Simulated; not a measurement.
# InS (Pnnm): spin-orbit coupling beyond the local functionals

Aim: the spin-orbit change of the gap of InS (Pnnm).

Main program and level: unnamed code; density functionals with and without spin-orbit coupling, plane waves, PAW.

The database entry behind the starting cell differs from later determinations by our own check (old, unrefined inner coordinates), so it need not match the best structure at ambient conditions.

### Step 1. Starting point

Symmetry: Pnnm, No. 58, orthorhombic system. The conventional cell has a = 4.443 Å, b = 10.642 Å, c = 3.940 Å, α = 90.00°, β = 90.00°, γ = 90.00°. Nearest to In lie 3 S at 2.56 to 2.58 Å and 1 In at 2.80 Å. Nearest to S lie 3 In at 2.56 to 2.58 Å. Farther neighbours and most contacts between anions are not listed.

The cell and positions come from the Crystallography Open Database and are kept as given unless a step says otherwise. The default PAW set here is soft_2. Its files were made with PBE.

### Step 2. HSE06, 4×2×4 mesh

This step: DFT, HSE06, plane waves, PAW.

The input, input.yaml:

```yaml
crystal:
  lattice:
    - [4.443, 0.0, 0.0]
    - [0.0, 10.642, 0.0]
    - [0.0, 0.0, 3.94]
  atoms:
    - { symbol: In, position: [0.125, 0.121, 0.0] }
    - { symbol: In, position: [0.875, 0.879, 0.0] }
    - { symbol: In, position: [0.625, 0.379, 0.5] }
    - { symbol: In, position: [0.375, 0.621, 0.5] }
    - { symbol: S, position: [0.995, 0.355, 0.0] }
    - { symbol: S, position: [0.005, 0.645, 0.0] }
    - { symbol: S, position: [0.495, 0.145, 0.5] }
    - { symbol: S, position: [0.505, 0.855, 0.5] }
kpoints:
  mp_grid: { grid: [4, 2, 4] }
  band_path:
    path:
      - [0.0, 0.0, 0.0]
      - [0.5, 0.0, 0.0]
      - [0.5, 0.5, 0.0]
      - [0.0, 0.5, 0.0]
      - [0.0, 0.0, 0.5]
      - [0.5, 0.0, 0.5]
      - [0.5, 0.5, 0.5]
      - [0.0, 0.5, 0.5]
      - [0.4, 0.0, 0.0]
      - [0.0, 0.3, 0.0]
    npoints: 1
hamiltonian:
  xc: hse06
scf:
  occupations: { method: fixed }
  n_extra_bands: 6
output:
  eigenvalues: true
  write_density: true
  write_potential: true
  elf: true
  volumetric_format: npy
```

Launch:

```
dft run input.yaml --threads 3 --pin off --max-ram 92160MiB --backend cuda --events-out ev --progress --plain --runs-dir out --devices 1 --max-vram 13GiB
```

Numbers of over 12 decimals in the logs are rounded to 6 here.

What it wrote:

```text
scf.n_extra_bands = 6 over 38 filled bands (N_el = 76.0): the run solves 44 bands
GPUs: using 1 of 1 available (devices: 1).
Engine: dft, x86_64-unknown-linux-gnu
Pseudopotentials: kind: paw
Pseudopotential: In, paw, valence charge 13, recommended cutoff 420 eV (normal), In.paw
Pseudopotential: S, paw, valence charge 6, recommended cutoff 420 eV (normal), S.paw
Functional definition: HSE06
  parameter a = 0.25
  parameter omega = 0.11/bohr
  exchange = pbe_x - a*pbe_x_sr(omega) + a*exact_x_sr(omega)
  correlation = pbe_c
davidson cushion auto → on  (no smearing: the cushion is to keep the highest requested band from converging to the state above it; pin scf.eigensolver.cushion to override)
device memory: the entry about to start is reckoned to put 2.4 GiB on a device that reports 51.4 GiB free (of which the cap on the GPU budget leaves the run 13.0 GiB)
GPU FFT provider: cuFFT
GPU libraries: cuBLAS 13.8.2, cuFFT 12.4.0, cuSOLVER 12.3.4
Crystal: 8 atoms, lattice volume = 186.293 Å³
Basis set: ecut = 420 eV, 3645 PW (Γ)
Bands: 44, of which v1, the nominal top of the filled ones, is band 38 counted from 1 (37 counted from 0)
Symmetry: 8 space group operations
Space group: Pnnm (ITA 58), of the structure as read, at distance tolerance 5.7e-5 Å
k-points: 18 of 32
Non-local potential: In, projectors of the file, l = 0: 2, l = 1: 2, l = 2: 2, l = 3: 2
Non-local potential: S, projectors of the file, l = 0: 2, l = 1: 2, l = 2: 2
PAW form: soft (Blöchl's): semilocal exchange-correlation on the pseudo side does not see the compensation charge
PAW frozen core: In, regenerated for the run's functional, and the local potential with it (the file was generated under x = pbe(κ = 0.804, μ = 0.219515), c = pbe(β = 0.066725))
PAW frozen core: S, regenerated for the run's functional, and the local potential with it (the file was generated under x = pbe(κ = 0.804, μ = 0.219515), c = pbe(β = 0.066725))
PAW one-centre angular grid: In, 590 points (default); XC on 64 Gauss nodes
PAW one-centre angular grid: S, 110 points (default); XC on 64 Gauss nodes
Initial density: superposition of atomic densities (neutral atoms: chi_scale 0, normalization atom), corrected by the library's trained network
Initial wavefunctions: pseudopotential atomic-orbital guess
GPU buffer pool allocated for 58320 grid points (all kernels)
GPU transforms: local potential and band sums: pruned to the plane-wave sphere, on 30×72×27
Functional: x = pbe(κ = 0.804, μ = 0.219515), c = pbe(β = 0.066725), warm-up for x = pbe(κ = 0.804, μ = 0.219515) + 0.25 (exact − pbe) at short range (hse, ω = 0.207870 Å⁻¹), c = pbe(β = 0.066725); HSE06 as pw.x's `hse` composes it (authors' and Libxc's form: `xc: wpbeh`)
[...]
Frozen-core exchange: fock
SCF iter   1: F=—  HF=-26021.706766 eV  |F-HF|=—  |Δ(HF+E_count)|=         —  Δρ=4.24e-5  dr2=2.75e-6  ethr=4.26e-7  ⟨swp⟩=3.1  Hψ=1789  notcnv=0
preconditioner: auto → none  [insulator: Δε(μ)=1.844 eV  Ē_g=14.945 eV  n_scr=42 (ndim 8)  ℏωp=23.7 eV  f_vac=0.000]
iter 2 solved again at ethr=1.72e-10 eV; its pass at ethr=3.37e-9 eV (dr2=1.31e-7 eV) is discarded
SCF iter   2: F=—  HF=-26021.706767 eV  |F-HF|=—  |Δ(HF+E_count)|=   6.36e-7  Δρ=1.18e-5  dr2=2.77e-7  ethr=1.72e-10  ⟨swp⟩=2.4  Hψ=4693  notcnv=0
SCF iter   3: F=—  HF=-26021.706768 eV  |F-HF|=—  |Δ(HF+E_count)|=   7.83e-7  Δρ=7.01e-6  dr2=1.50e-7  ethr=1.72e-10  ⟨swp⟩=5.2  Hψ=3188  notcnv=0  defer=4
SCF iter   4: F=-26021.706768 eV  HF=-26021.706768 eV  |F-HF|=1.16e-8  |Δ(HF+E_count)|=   1.77e-7  Δρ=3.27e-6  dr2=1.18e-8  ethr=9.97e-11  ⟨swp⟩=4.9  Hψ=1928  notcnv=0  defer=14
SCF 3 converged in 4 iterations: F = -26021.706768 eV  dr2 = 1.18e-8
[...]
hybrid outer 2: dexx = +9.454e-7 eV, tail = 4.22e-8 eV, Δε = 2.75e-3 eV (about 1.21e-4 eV left of the loop's levels)
device memory: the entry about to start is reckoned to put 0.9 GiB on a device that reports 44.4 GiB free (of which the cap on the GPU budget leaves the run 13.0 GiB)
NSCF: frozen V_eff on 10 k-points
hybrid SCF converged: 2 outer / 10 inner (+4 warm-up), last move |dexx| = 9.45e-7 eV, tail = 4.22e-8 eV
Stability not checked: this state was not tested for a lower state beside it, because the functional holds exact exchange (a hybrid, or Hartree-Fock), whose exchange loop this test does not read (fock_operator; see scf.lower_state_search)
Free energy (F): -26021.706768 eV
Frozen-core exchange: fock
Harris-Foulkes:  -26021.706768 eV  (|F-HF|=1.16e-8)
Internal energy: -26021.706768 eV  (E = F + TS)
E sigma→0 (E₀):  -26021.706768 eV
Fermi energy:    7.222884 eV
--- Per-component energies (eV) ---
  E_band       = -280.734629
  E_kinetic    = 1397.384084
  E_local      = -5314.849145  (includes V_loc(G=0)·N_el)
  E_nonlocal   = 1585.218602
  E_hartree    = 2082.592836
  E_xc         = -994.340381
  E_vxc        = -596.952577  (∫ρ·V_xc dr)
  E_exx        = -174.484687  (= α·E_x^exact, valence–valence)
  E_paw        = -19125.162541  (= ΣΔE_a)
  E_vpaw       = -1167.759181  (= ΣTr[D̂ρ^β])
  E_aug_tail   = 0.000111  (compensation charges beyond the density's cutoff)
  E_ewald      = -5479.737168
  E_core_change = 1.671521  (= ΣΔE_core)
  E_smearing   = -0.000000  (= −TS)
  E_closure    = -0.000000  (closes the sum)
  Σ components = -26021.706768   (vs F -26021.706768, Δ=-3.64e-12)
--- Band table (eV; the first three rows and the last of 18) ---
  k-point 0: bands = [... 34 lower, 5.2727, 5.8070, 5.9292, 6.3962, 9.3277, 10.4810, 11.2500, 11.5652, ... 2 higher]
  k-point 1: bands = [... 34 lower, 5.6339, 5.8655, 6.1706, 6.3122, 10.4624, 10.6065, 10.7521, 11.6078, ... 2 higher]
  k-point 2: bands = [... 34 lower, 6.0418, 6.0418, 6.4719, 6.4719, 9.9512, 9.9512, 11.0579, 11.0579, ... 2 higher]
  k-point 17: bands = [... 34 lower, 4.2975, 4.2975, 6.2047, 6.2047, 9.1166, 9.1166, 12.1595, 12.1595, ... 2 higher]
```

Wall time 37 s (1 × NVIDIA H100 80GB HBM3 (shared by 6 runs) with 3 threads of AMD EPYC 7R13 (Zen 3), shared host); peak memory 1.4 GiB.

This step gave:

```
gap                     : 1.351 eV
valence top at          : k = (0.400, 0.000, 0.000)
conduction bottom at    : k = (0.000, 0.300, 0.000)
least direct gap        : 2.198 eV
exact-exchange fraction : 0.25
```

The gap is indirect, with the least direct gap 0.85 eV higher.

### Step 3. HSE06+SOC, 4×2×4 mesh

The many-body steps leave out spin-orbit coupling, so its effect is taken from a two-component run, with twice the bands.

This step: DFT, HSE06 with spin-orbit coupling, plane waves, PAW.

Changes to input.yaml since step 2:

```diff
@@ -32,4 +32,7 @@
 scf:
-  occupations: { method: fixed }
-  n_extra_bands: 6
+  occupations: { method: fermi_dirac, width: 0.02 }
+  n_extra_bands: 12
+magnetization:
+  noncollinear: true
+  spin_orbit: true
 output:
```

What it wrote:

```text
[...]
GPUs: using 1 of 1 available (devices: 1).
[...]
non-collinear run that drives no moment, with spin-orbit: no starting moment large enough to seed its density (crystal.atoms[].spin), no starting occupations that ask for one, no magnetisation constraint and no magnetic field, so the semilocal B_xc is pinned to zero
[...]
GPU FFT provider: cuFFT
GPU libraries: cuBLAS 13.8.2, cuFFT 12.4.0, cuSOLVER 12.3.4
Crystal: 8 atoms, lattice volume = 186.293 Å³
Basis set: ecut = 420 eV, 3645 PW (Γ)
Bands: 88, of which v1, the nominal top of the filled ones, is band 76 counted from 1 (75 counted from 0)
Symmetry: 8 space group operations + 8 with time reversal
[...]
k-points: 18 of 32
Projection manifold: j_resolved (fully-relativistic pseudo-atomic orbitals)
[...]
GPU buffer pool allocated for 58320 grid points (all kernels)
[...]
SCF iter   1: F=—  HF=-26011.357053 eV  |F-HF|=—  |Δ(HF+E_count)|=         —  Δρ=3.11e-2  dr2=1.50e0  dr2_m=0.00e0 (ungated)  ethr=1.00e-1  |M|=0.00e0 ∫|m|=0.00e0 μB  |m|>n=0.0e0 m-floor=0.0e0 τ_xc=0.0e0  β_m=0.30  ⟨swp⟩=4.3  Hψ=5835  notcnv=0
[...]
SCF iter   6: F=-26011.249309 eV  HF=-26011.249326 eV  |F-HF|=1.72e-5  |Δ(HF+E_count)|=   3.49e-4  Δρ=2.12e-4  dr2=5.49e-5  dr2_m=0.00e0 (ungated)  ethr=1.44e-6  |M|=0.00e0 ∫|m|=0.00e0 μB  |m|>n=0.0e0 m-floor=0.0e0 τ_xc=0.0e0  ⟨swp⟩=4.2  Hψ=4271  notcnv=0  defer=6
SCF 1 stopped early in 6 iterations: F = -26011.249309 eV  dr2 = 5.49e-5
[...]
GPU FFT provider: cuFFT
GPU libraries: cuBLAS 13.8.2, cuFFT 12.4.0, cuSOLVER 12.3.4
Projection manifold: j_resolved (fully-relativistic pseudo-atomic orbitals)
[...]
GPU buffer pool allocated for 58320 grid points (all kernels)
[...]
Frozen-core exchange: fock
SCF iter   1: F=—  HF=-26013.763304 eV  |F-HF|=—  |Δ(HF+E_count)|=         —  Δρ=5.90e-3  dr2=4.47e-2  dr2_m=0.00e0 (ungated)  ethr=7.23e-7  |M|=0.00e0 ∫|m|=0.00e0 μB  |m|>n=0.0e0 m-floor=0.0e0 τ_xc=0.0e0  β_m=0.30  ⟨swp⟩=10.3  Hψ=9263  notcnv=0
[...]
SCF iter   6: F=-26013.779765 eV  HF=-26013.779768 eV  |F-HF|=3.21e-6  |Δ(HF+E_count)|=   1.28e-5  Δρ=4.76e-5  dr2=8.20e-6  dr2_m=0.00e0 (ungated)  ethr=4.09e-8  |M|=0.00e0 ∫|m|=0.00e0 μB  |m|>n=0.0e0 m-floor=0.0e0 τ_xc=0.0e0  ⟨swp⟩=3.9  Hψ=4090  notcnv=0
SCF 2 stopped early in 6 iterations: F = -26013.779765 eV  dr2 = 8.20e-6
[...]
hybrid outer 1: dexx = +3.279e-2 eV, tail = 7.36e-5 eV
GPU FFT provider: cuFFT
GPU libraries: cuBLAS 13.8.2, cuFFT 12.4.0, cuSOLVER 12.3.4
Projection manifold: j_resolved (fully-relativistic pseudo-atomic orbitals)
GPU buffer pool allocated for 58320 grid points (all kernels)
[...]
Frozen-core exchange: fock
SCF iter   1: F=—  HF=-26013.779041 eV  |F-HF|=—  |Δ(HF+E_count)|=         —  Δρ=4.09e-5  dr2=2.52e-6  dr2_m=0.00e0 (ungated)  ethr=4.84e-7  |M|=0.00e0 ∫|m|=0.00e0 μB  |m|>n=0.0e0 m-floor=0.0e0 τ_xc=0.0e0  β_m=0.30  ⟨swp⟩=5.6  Hψ=3622  notcnv=0
[...]
SCF iter   4: F=-26013.779045 eV  HF=-26013.779045 eV  |F-HF|=2.08e-8  |Δ(HF+E_count)|=   3.42e-7  Δρ=3.89e-6  dr2=3.18e-8  dr2_m=0.00e0 (ungated)  ethr=3.18e-10  |M|=0.00e0 ∫|m|=0.00e0 μB  |m|>n=0.0e0 m-floor=0.0e0 τ_xc=0.0e0  ⟨swp⟩=5.3  Hψ=4120  notcnv=0  defer=10
SCF 3 converged in 4 iterations: F = -26013.779045 eV  dr2 = 3.18e-8
[...]
NSCF: frozen V_eff on 10 k-points
[...]
Magnetization: |M| = 0.0000 μB,  M = (+0.0000, +0.0000, +0.0000) μB
Absolute magnetization: 0.0000 μB (∫|m|)
  site 0: m = (+0.0000, +0.0000, +0.0000) μB, |m| = 0.0000 μB  (R = 1.05 Å)
  site 1: m = (+0.0000, +0.0000, +0.0000) μB, |m| = 0.0000 μB  (R = 1.05 Å)
  site 2: m = (+0.0000, +0.0000, +0.0000) μB, |m| = 0.0000 μB  (R = 1.05 Å)
  site 3: m = (+0.0000, +0.0000, +0.0000) μB, |m| = 0.0000 μB  (R = 1.05 Å)
  site 4: m = (+0.0000, +0.0000, +0.0000) μB, |m| = 0.0000 μB  (R = 1.05 Å)
  site 5: m = (+0.0000, +0.0000, +0.0000) μB, |m| = 0.0000 μB  (R = 1.05 Å)
  site 6: m = (+0.0000, +0.0000, +0.0000) μB, |m| = 0.0000 μB  (R = 1.05 Å)
  site 7: m = (+0.0000, +0.0000, +0.0000) μB, |m| = 0.0000 μB  (R = 1.05 Å)
Free energy (F): -26013.779045 eV
Frozen-core exchange: fock
[...]
Internal energy: -26013.779045 eV  (E = F + TS)
E sigma→0 (E₀):  -26013.779045 eV
Fermi energy:    8.143313 eV
[...]
--- Band table (eV; the first three rows and the last of 18) ---
  k-point 0: bands = [... 72 lower, 5.9396, 5.9396, 6.4017, 6.4017, 9.3287, 9.3287, 10.4805, 10.4805, ... 8 higher]
  k-point 1: bands = [... 72 lower, 6.1618, 6.1618, 6.3185, 6.3185, 10.4602, 10.4602, 10.6046, 10.6046, ... 8 higher]
  k-point 2: bands = [... 72 lower, 6.4678, 6.4678, 6.4678, 6.4678, 9.9432, 9.9432, 9.9432, 9.9432, ... 8 higher]
  k-point 17: bands = [... 72 lower, 6.2016, 6.2016, 6.2016, 6.2016, 9.1172, 9.1172, 9.1172, 9.1172, ... 8 higher]
```

Wall time 2.6 min (1 × NVIDIA H100 80GB HBM3 (shared by 6 runs) with 3 threads); peak memory 2.5 GiB.

Numbers from this step:

- gap: 1.355 eV
- valence top at: k = (0.400, 0.000, 0.000)
- conduction bottom at: k = (0.000, 0.300, 0.000)
- least direct gap: 2.198 eV
- exact-exchange fraction: 0.25

The gap is that of HSE06.

### Step 4. Together

Times are wall times on 1 × NVIDIA H100 80GB HBM3 (shared by 6 runs) with 3 threads of AMD EPYC 7R13 (Zen 3), shared host, good to a factor of about two.

| level | gap (eV) | with coupling (eV) | change (eV) | time | with coupling |
| --- | --- | --- | --- | --- | --- |
| HSE06 | 1.35 | 1.35 | +0.003 | 37 s | 2.6 min |

### Step 5. Outcome

| Property | Result |
| --- | --- |
| HSE06 | 1.35 eV |
| HSE06+SOC | 1.35 eV |

In words: Spin-orbit coupling changes the gap by +0.003 eV and the least direct gap by −0.0004 eV.

[Paths, hosts, dates, memory and timing lines, banners, echoed tables and standing remarks are left out of the program output.]

[Logs are printed without paths, hosts, clocks, repeated set-up lines and the standing remarks that a program may print on its own settings, such as how far it seeks lower states.]

[Runs of the session that timed out or met a known fault of the program may be left out.]

[Cells called generated may have been cut or substituted from an entry of the Crystallography Open Database or the Materials Project.]

[Hosts, paths, dates, database ids (printed as entryN), source tags and the programs' standing remarks are cut or masked in the printed files.]
